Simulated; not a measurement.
# V_Mg (−2) in a 72-atom cell of MgF2 (P4_2/mnm), part 2 of 2

Aim: the structure, spin and electronic states of V_Mg in MgF2 (P4_2/mnm) with charge −2. The model is a cell of 72 host atoms with 1 Mg taken out.

Plane-wave PAW DFT, PBEsol and r2SCAN; relaxation and single points of a defect supercell at fixed charge in a uniform background.

So far: The structure; Geometry, PBEsol.

### 3. Single point on the relaxed structure

Level of this step: plane-wave PAW DFT, PBEsol; single point of a charged defect supercell on the structure relaxed with PBEsol; PAW set soft_1.

The relaxed structure is kept and the sampling changed to a 2×2×2 shifted mesh. This run also reports how far each state near the gap is spread.

The sampling is now a 2×2×2 shifted mesh.

Input file qm2.point/input.yaml:

```yaml
crystal:
  checkpoint: "../qm2.relax.run"
  host: checkpoint
total_charge: -2
basis:
  ecutwfc: 420
  xc_grid: 2
hamiltonian:
  xc: pbesol
  pseudopotentials: { kind: paw, paw: { folder: soft_1 }, xc_functional: pbe }
kpoints:
  mp_grid: { grid: [2, 2, 2], shift: [0.5, 0.5, 0.5] }
scf:
  occupations: { method: fermi_dirac, width: 0.01 }
  max_iter: 80
output:
  forces: true
  eigenvalues: true
  charged_corrections:
    epsilon: [2.03, 2.03, 2.06]
    static_epsilon: [5.73, 5.73, 4.84]
    defect_position: [0.5, 0.5, 0.666667]
  eigenstates: { localisation: true }
  populations: true
checkpoint:
  read: "../qm2.relax.run"
  write: "../qm2.point.run"
  compress: false
  write_wavefunctions: false
  write_every: 100000
```

Launch:

```
> dft run input.yaml --threads 4 --pin off --max-ram 15073MiB --backend cpu --events-out ev --progress --plain --runs-dir out
```

Numbers of over 12 decimals in the logs are rounded to 6 here.

The log of the run:

```text
[...]
crystal.checkpoint: the structure is that of <dir>, a `relax` run, at its step 4: its result, under pbesol at a charge of -2 e; 71 atoms read, 0 with a starting moment; crystal.structure_sha256 for this input is
[...]
Crystal: 71 atoms, lattice volume = 791.292 Å³
Basis set: ecut = 420 eV, 15483 PW (Γ), exchange–correlation on 128×128×128 points (8 copies of the dense FFT grid, shifted against one another)
Bands: 355, of which v1, the nominal top of the filled ones, is band 284 counted from 1 (283 counted from 0)
Symmetry: 1 space group operations
[...]
k-points: 4 of 8 (time reversal used)
[...]
Stability of the state it starts from, as read at its close in the unpolarized treatment: not read negative (Ritz values of 1 − χ₀K, real part plus size of imaginary part, from 1.0 to 1.2, by its mixing steps under no symmetry)
[...]
iter 1 solved again at ethr=4.05e-8 eV; its pass at ethr=3.10e-3 eV (dr2=2.30e-4 eV) is discarded
[...]
SCF iter   3: F=-82501.088735 eV  HF=-82501.088735 eV  |F-HF|=3.10e-9  |Δ(HF+E_count)|=   5.08e-7  Δρ=2.19e-6  dr2=1.65e-8  ethr=1.76e-11  ⟨swp⟩=9.2  Hψ=5835  notcnv=0
SCF 1 converged in 3 iterations: F = -82501.088735 eV  dr2 = 1.65e-8
[...]
SCF converged after 3 iterations
Free energy (F): -82501.088735 eV
[...]
Internal energy: -82501.088735 eV  (E = F + TS)
E sigma→0 (E₀):  -82501.088735 eV
Fermi energy:    6.025159 eV
[...]
--- Forces (eV/Å), atoms counted from 1 ---
  atom   1  Mg     0.00062015     0.00093962     0.00055143
  atom   2  Mg    -0.00080584    -0.00005717    -0.00073901
  [... 4 atoms left out ...]
  atom   7  Mg    -0.00088716    -0.00157429    -0.00147211
  [... 7 atoms left out ...]
  atom  15  F      0.00279311     0.00247156    -0.00080876
  [... 12 atoms left out ...]
  atom  28  F     -0.00014802     0.00233606    -0.00098927
  [... 5 atoms left out ...]
  atom  34  F     -0.00125433     0.00075957    -0.00018344
  [... 13 atoms left out ...]
  atom  48  F      0.00101924    -0.00210075    -0.00139784
  [... 5 atoms left out ...]
  atom  54  F      0.00183388    -0.00186195     0.00148786
  [... 1 atom left out ...]
  atom  56  Mg     0.00069417     0.00020339    -0.00256745
  [... 4 atoms left out ...]
  atom  61  Mg    -0.00066293     0.00056967    -0.00158111
  atom  62  Mg    -0.00072469    -0.00141596     0.00204637
  [... 7 atoms left out ...]
  atom  70  F     -0.00216353    -0.00447008     0.00014753
  [... 1 atom left out ...]
  max |Σ_I F_I| component: 3.71e-6 eV/Å
[...]
F Makov-Payne    = n/a  (the rows are of the electrons' constant alone; dft place-levels tells what screens the charge)
[...]
--- Band table (eV) ---
[...]
[... further k-points left out ...]
--- Löwdin populations: 71 sites ---
  site symbol       q [e]
     0     Mg      8.3485
     1     Mg      8.3490
  [... 4 atoms left out ...]
     6     Mg      8.3468
  [... 7 atoms left out ...]
    14      F      7.7851
  [... 12 atoms left out ...]
    27      F      7.7944
  [... 5 atoms left out ...]
    33      F      7.7945
  [... 13 atoms left out ...]
    47      F      7.7944
  [... 5 atoms left out ...]
    53      F      7.7944
  [... 1 atom left out ...]
    55     Mg      8.3433
  [... 4 atoms left out ...]
    60     Mg      8.3468
    61     Mg      8.3432
  [... 7 atoms left out ...]
    69      F      7.7851
  [... 1 atom left out ...]
  spilling = 0.004428 (of n_electrons = 568.000000)
```

Elapsed: 80 s, on 4 threads of Arm Neoverse V1, shared host; peak memory 4.7 GiB; 5.3 min of CPU time.

Reading the cycles: dr2 is the Hartree energy of the density residual (eV), the measure of convergence; HF is the Harris–Foulkes estimate of the energy, which meets the free energy F at convergence.

Under PBEsol at a 2×2×2 shifted mesh the largest force component on this structure is 0.00 eV/Å.

States next to the filling edge at the first k-point, on the run's own zero (eigenstates.tsv). The participation number counts the atoms that a state is spread over, of 71; bands count from 0.

```csv
spin,band,energy (eV),occupation,participation,largest share on,share
both,278,2.443,2.00,5.4,F48,0.22
both,279,2.505,2.00,8.1,F15,0.16
both,280,2.523,2.00,7.7,F70,0.19
both,281,2.554,2.00,7.0,F48,0.18
both,282,2.599,2.00,7.2,F15,0.19
both,283,2.631,2.00,7.6,F34,0.16
both,284,9.421,0.00,67.2,F11,0.02
both,285,10.597,0.00,54.9,F33,0.02
both,286,10.694,0.00,53.6,F5,0.03
both,287,10.777,0.00,51.2,F11,0.04
both,288,11.675,0.00,54.1,F35,0.03
```

Under PBEsol at the first k-point of a 2×2×2 shifted mesh, the highest filled state is spread over 8 of 71 atoms, and the lowest empty one, 6.79 eV above it, is spread over 67 of 71 atoms.

Löwdin populations of the atoms near the centre, and their excess over far atoms of the same element, which can also hold differences between inequivalent host sites (the log counts sites from 0):

```csv
atom,distance from the centre (Å),electrons,excess
F70,2.08,7.785,0.005
F15,2.08,7.785,0.005
F48,2.26,7.794,0.015
F28,2.26,7.794,0.015
F54,2.27,7.794,0.015
F34,2.27,7.794,0.015
Mg62,2.99,8.343,-0.006
Mg56,3.00,8.343,-0.006
```

### 4. Levels and charges at this geometry, r2SCAN

r2SCAN on the same structure is run to see how far the result rests on the functional, though not on the errors that semilocal functionals share; the sampling changes too, to one point at (¼, ¼, ¼), so differences hold both changes. This run also reports how far each state near the gap is spread.

The sampling is now one point at (¼, ¼, ¼).

Input file qm2.r2scan/input.yaml:

```yaml
crystal:
  checkpoint: "../qm2.relax.run"
  host: checkpoint
total_charge: -2
basis:
  ecutwfc: 500
  xc_grid: 2
hamiltonian:
  xc: r2scan
  pseudopotentials: { kind: paw, paw: { folder: soft_1 } }
kpoints:
  mp_grid: { grid: [1, 1, 1], shift: [0.25, 0.25, 0.25] }
scf:
  occupations: { method: fermi_dirac, width: 0.01 }
  max_iter: 80
output:
  forces: true
  eigenvalues: true
  charged_corrections:
    epsilon: [2.03, 2.03, 2.06]
    static_epsilon: [5.73, 5.73, 4.84]
    defect_position: [0.5, 0.5, 0.666667]
  eigenstates: { localisation: true }
  populations: true
checkpoint:
  write: "../qm2.r2scan.run"
  compress: false
  write_wavefunctions: false
  write_every: 100000
```

The log of the run:

```text
[...]
Crystal: 71 atoms, lattice volume = 791.292 Å³
Basis set: ecut = 500 eV, 20053 PW (Γ), exchange–correlation on 144×144×144 points (8 copies of the dense FFT grid, shifted against one another)
Bands: 355, of which v1, the nominal top of the filled ones, is band 284 counted from 1 (283 counted from 0)
Symmetry: 1 space group operations
[...]
k-points: 1
[...]
SCF iter   1: F=—  HF=-83306.606807 eV  |F-HF|=—  |Δ(HF+E_count)|=         —  Δρ=1.05e-1  dr2=5.52e1  dr2_τ=7.09e-1  ethr=3.10e-3  ⟨swp⟩=6.0  Hψ=1369  notcnv=0  defer=21
[...]
SCF iter   9: F=-83294.336726 eV  HF=-83294.336726 eV  |F-HF|=1.47e-9  |Δ(HF+E_count)|=   1.07e-6  Δρ=3.88e-6  dr2=7.81e-8  dr2_τ=4.56e-9  ethr=1.76e-11  ⟨swp⟩=14.0  Hψ=2152  notcnv=0
SCF 1 converged in 9 iterations: F = -83294.336726 eV  dr2 = 7.81e-8
[...]
SCF converged after 9 iterations
Free energy (F): -83294.336726 eV
[...]
[... 1 atom left out ...]
  atom  56  Mg     0.00099440     0.00062639    -0.02139519
  [... 4 atoms left out ...]
  atom  61  Mg    -0.00999173    -0.00895353     0.00035625
  atom  62  Mg    -0.00056775    -0.00110443     0.02112173
  [... 7 atoms left out ...]
  atom  70  F      0.02081224     0.01824755     0.00005182
  [... 1 atom left out ...]
  max |Σ_I F_I| component: 7.40e-3 eV/Å
[...]
--- Band table (eV) ---
[...]
--- Löwdin populations: 71 sites ---
  site symbol       q [e]
     0     Mg      8.3207
     1     Mg      8.3211
[...]
6     Mg      8.3190
[...]
14      F      7.8050
[...]
27      F      7.8132
[...]
33      F      7.8132
  [... 13 atoms left out ...]
    47      F      7.8132
  [... 5 atoms left out ...]
    53      F      7.8132
  [... 1 atom left out ...]
    55     Mg      8.3163
  [... 4 atoms left out ...]
    60     Mg      8.3190
    61     Mg      8.3163
  [... 7 atoms left out ...]
    69      F      7.8050
  [... 1 atom left out ...]
  spilling = 0.003889 (of n_electrons = 568.000000)
[key lines of the parts left out:]
Fermi energy:    6.032180 eV
```

Wall time 41 s (4 threads); peak memory 2.1 GiB; 2.7 min of CPU time.

Under r2SCAN at one point at (¼, ¼, ¼) the largest force component on this structure is 0.02 eV/Å.

Under r2SCAN at one point at (¼, ¼, ¼), the highest filled state is spread over 8 of 71 atoms, and the lowest empty one, 7.82 eV above it, is spread over 67 of 71 atoms.

### 5. A twin run

A result that moves with a numerical setting isn't converged in it, so settings are changed against the first run's last step.

Input file qm2.try0/input.yaml:

```yaml
crystal:
  lattice:
    - [9.27873723, 0.0, 0.0]
    - [0.0, 9.27873723, 0.0]
    - [0.0, 0.0, 9.19092355]
  atoms:
    - { symbol: Mg, position: [0.24959107, 0.24990322, 0.16738073] }
    - { symbol: Mg, position: [-0.000368, -7.606e-05, 0.00036368] }
[... 4 atom lines left out ...]
    - { symbol: Mg, position: [0.25477858, 0.2551024, 0.50345572] }
[... 5 atom lines left out ...]
    - { symbol: Mg, position: [0.25474299, 0.25504481, 0.83131813] }
[... 1 atom line left out ...]
    - { symbol: F, position: [0.34108953, 0.3414133, 0.66741694] }
[... 12 atom lines left out ...]
    - { symbol: F, position: [0.39079313, 0.60850284, 0.47637589] }
[... 5 atom lines left out ...]
    - { symbol: F, position: [0.39090482, 0.60863982, 0.85846488] }
[... 13 atom lines left out ...]
    - { symbol: F, position: [0.60839318, 0.39129555, 0.47640162] }
[... 5 atom lines left out ...]
    - { symbol: F, position: [0.60833476, 0.39126897, 0.85837906] }
[... 1 atom line left out ...]
    - { symbol: Mg, position: [0.49962055, 0.49991593, -0.00700426] }
[... 4 atom lines left out ...]
    - { symbol: Mg, position: [0.74452625, 0.74483121, 0.50346637] }
    - { symbol: Mg, position: [0.49965022, 0.49994759, 0.34181889] }
[... 4 atom lines left out ...]
    - { symbol: Mg, position: [0.74446756, 0.74478559, 0.83133642] }
[... 2 atom lines left out ...]
    - { symbol: F, position: [0.65805354, 0.65858751, 0.6673725] }
    - { symbol: F, position: [0.59691679, 0.90241522, 0.83555127] }
  host:
    repeats: [2, 2, 3]
    atoms:
      - { symbol: Mg, position: [0.5, 0.5, 0.5] }
      - { symbol: Mg, position: [0.0, 0.0, 0.0] }
      - { symbol: F, position: [0.69653738, 0.69653738, 0.0] }
      - { symbol: F, position: [0.80346262, 0.19653738, 0.5] }
      - { symbol: F, position: [0.30346262, 0.30346262, 0.0] }
      - { symbol: F, position: [0.19653738, 0.80346262, 0.5] }
total_charge: -2
basis:
  ecutwfc: "250 eV"
  xc_grid: 2
hamiltonian:
  xc: pbesol
  pseudopotentials: { kind: paw, paw: { folder: soft_1 }, xc_functional: pbe }
kpoints:
  mp_grid: { grid: [1, 1, 1], shift: [0.25, 0.25, 0.25] }
scf:
  occupations: { method: fixed }
  max_iter: 80
output:
  forces: true
  eigenvalues: true
  charged_corrections:
    epsilon: [2.03, 2.03, 2.06]
    static_epsilon: [5.73, 5.73, 4.84]
    defect_position: [0.5, 0.5, 0.666667]
```

The log of the run:

```text
[...]
Warning: basis.ecutwfc = 250 eV is below the records' recommended 420 eV, and the density's cutoff is lower with it unless basis.ecutrho_ratio is high enough to keep the records' density cutoff: compare with a run at a higher cutoff
[...]
Crystal: 71 atoms, lattice volume = 791.292 Å³
Basis set: ecut = 250 eV, 7091 PW (Γ), exchange–correlation on 96×96×96 points (8 copies of the dense FFT grid, shifted against one another)
Bands: 355, of which v1, the nominal top of the filled ones, is band 284 counted from 1 (283 counted from 0)
Symmetry: 1 space group operations
[...]
k-points: 1
[...]
SCF iter   1: F=—  HF=-82431.872981 eV  |F-HF|=—  |Δ(HF+E_count)|=         —  Δρ=1.57e-1  dr2=1.01e2  ethr=3.10e-3  ⟨swp⟩=4.0  Hψ=1258  notcnv=0  defer=67
[...]
SCF iter   3: F=—  HF=-82398.235394 eV  |F-HF|=—  |Δ(HF+E_count)|=    1.91e0  Δρ=2.37e-2  dr2=4.20e0  ethr=2.53e-3  ⟨swp⟩=2.0  Hψ=292  notcnv=0  defer=41
automatic band count: iteration 3 solves 329 bands in place of 355: the levels show a gap, and the empty bands left out lie too high to hold charge; the band table lists the bands solved (type scf.n_extra_bands for more)
SCF iter   4: F=—  HF=-82397.356430 eV  |F-HF|=—  |Δ(HF+E_count)|=   8.79e-1  Δρ=2.66e-3  dr2=7.65e-2  ethr=7.39e-4  ⟨swp⟩=3.0  Hψ=442  notcnv=0  defer=41
[...]
SCF iter  11: F=-82397.385795 eV  HF=-82397.385795 eV  |F-HF|=8.03e-9  |Δ(HF+E_count)|=   8.60e-8  Δρ=1.01e-6  dr2=6.57e-9  ethr=1.76e-11  ⟨swp⟩=13.0  Hψ=1333  notcnv=0
SCF 1 converged in 11 iterations: F = -82397.385795 eV  dr2 = 6.57e-9
[...]
SCF converged after 11 iterations
Free energy (F): -82397.385795 eV
[...]
Internal energy: -82397.385795 eV  (E = F + TS)
E sigma→0 (E₀):  -82397.385795 eV
Fermi energy:    2.565707 eV
[...]
--- Forces (eV/Å), atoms counted from 1 ---
  atom   1  Mg     0.05792939     0.05811555     0.00749707
  atom   2  Mg     0.00029200     0.00087008    -0.00767122
  [... 4 atoms left out ...]
  atom   7  Mg     0.11196775     0.11155153     0.10374010
  [... 7 atoms left out ...]
  atom  15  F     -0.14595323    -0.14594726    -0.00276526
  [... 12 atoms left out ...]
  atom  28  F     -0.05390900     0.06381990    -0.14222112
  [... 5 atoms left out ...]
  atom  34  F     -0.06194929     0.05495176     0.14057046
  [... 13 atoms left out ...]
  atom  48  F      0.06168500    -0.05708006    -0.14279094
  [... 5 atoms left out ...]
  atom  54  F      0.05602614    -0.06327318     0.14266260
  [... 1 atom left out ...]
  atom  56  Mg     0.00108352     0.00067701    -0.23411046
  [... 4 atoms left out ...]
  atom  61  Mg    -0.10809048    -0.10696821     0.08877711
  atom  62  Mg    -0.00117890    -0.00170479     0.23362426
  [... 7 atoms left out ...]
  atom  70  F      0.14671048     0.14405942     0.00196238
  [... 1 atom left out ...]
  max |Σ_I F_I| component: 1.50e-3 eV/Å
[...]
--- Band table (eV) ---
[...]
```

Run time: 13 s. Hardware: 4 threads; peak memory 0.93 GiB.

The run converged with other settings, drawn as a test and not checked for convergence; the results below rest on the first set.

What was changed: basis.ecutwfc = "250 eV" (was 420).

From the caveats of place-levels on the PBEsol run of this state at a 2×2×2 shifted mesh, each cut to its opening words:

- charge −2: it parts from the run at its places by a charge that spreads by about 2.9 Å along one vector (1.6 Å or more is wide), by its potential at epsilon [2.03, 2.03, [...]
- charge −2: the far atoms show a dipole or second moment of the defect's charge, for which the correction takes or leaves out 0.077 eV: further moments aren't read, and [...]

### 6. Summary of results

```json
{"charge": "−2", "total moment": "none, the run has no spin polarisation", "energy gained in the first finished relaxation of this state as set up": "2.19 eV, from the randomly displaced start", "largest displacement from the ideal sites (PBEsol)": "0.26 Å", "atoms nearest to the centre (PBEsol)": "F 2.08, F 2.08, F 2.26, F 2.26, F 2.27, F 2.27 Å", "highest filled state at the first k-point (PBEsol, 2×2×2 shifted mesh)": "spread over 8 of 71 atoms", "lowest empty state at the first k-point (PBEsol, 2×2×2 shifted mesh)": "6.79 eV above it, spread over 67 of 71 atoms", "highest filled state at the first k-point (r2SCAN, one point at (¼, ¼, ¼))": "spread over 8 of 71 atoms", "lowest empty state at the first k-point (r2SCAN, one point at (¼, ¼, ¼))": "7.82 eV above it, spread over 67 of 71 atoms"}
```

In words: At charge −2 the cell relaxes by 2.19 eV from its start (a figure that depends in part on that start) in its first finished relaxation; after the last one (PBEsol) atoms stand up to 0.26 Å from the ideal sites; at the first k-point (PBEsol, 2×2×2 shifted mesh) the highest filled state is spread over 8 of 71 atoms and the lowest empty one lies 6.79 eV above it. place-levels (PBEsol) holds charge −2 at 0 μB, and puts (−1/−2) at 1.61 eV above the valence top, with a gap of 6.89 eV. The energy fell by 2.191 eV from the randomly displaced start; against the sites as typed, F34 ends farthest off, by 0.26 Å, once the mean shift is taken out. Against a neutral run at the same places, place-levels reads the difference in charge as wide (2.88 Å where it is widest against the cell, wide from 1.59 Å); the carrier so read can be that of either run. What this leaves open (PBEsol results): PBEsol makes the gap too small and tends to spread out bound carriers.

[Logs are printed without paths, hosts, clocks, repeated set-up lines and the standing remarks that a program may print on its own settings, such as how far it seeks lower states.]

[Hosts, paths, dates, database ids (printed as entryN), source tags and the programs' standing remarks are cut or masked in the printed files.]

[A defect's name tells the site on which it was built; relaxed atoms can leave that site.]

[For some hosts the program warned that the k-mesh of the response run may be too coarse for force constants and the static dielectric constant; such warnings are not shown here.]
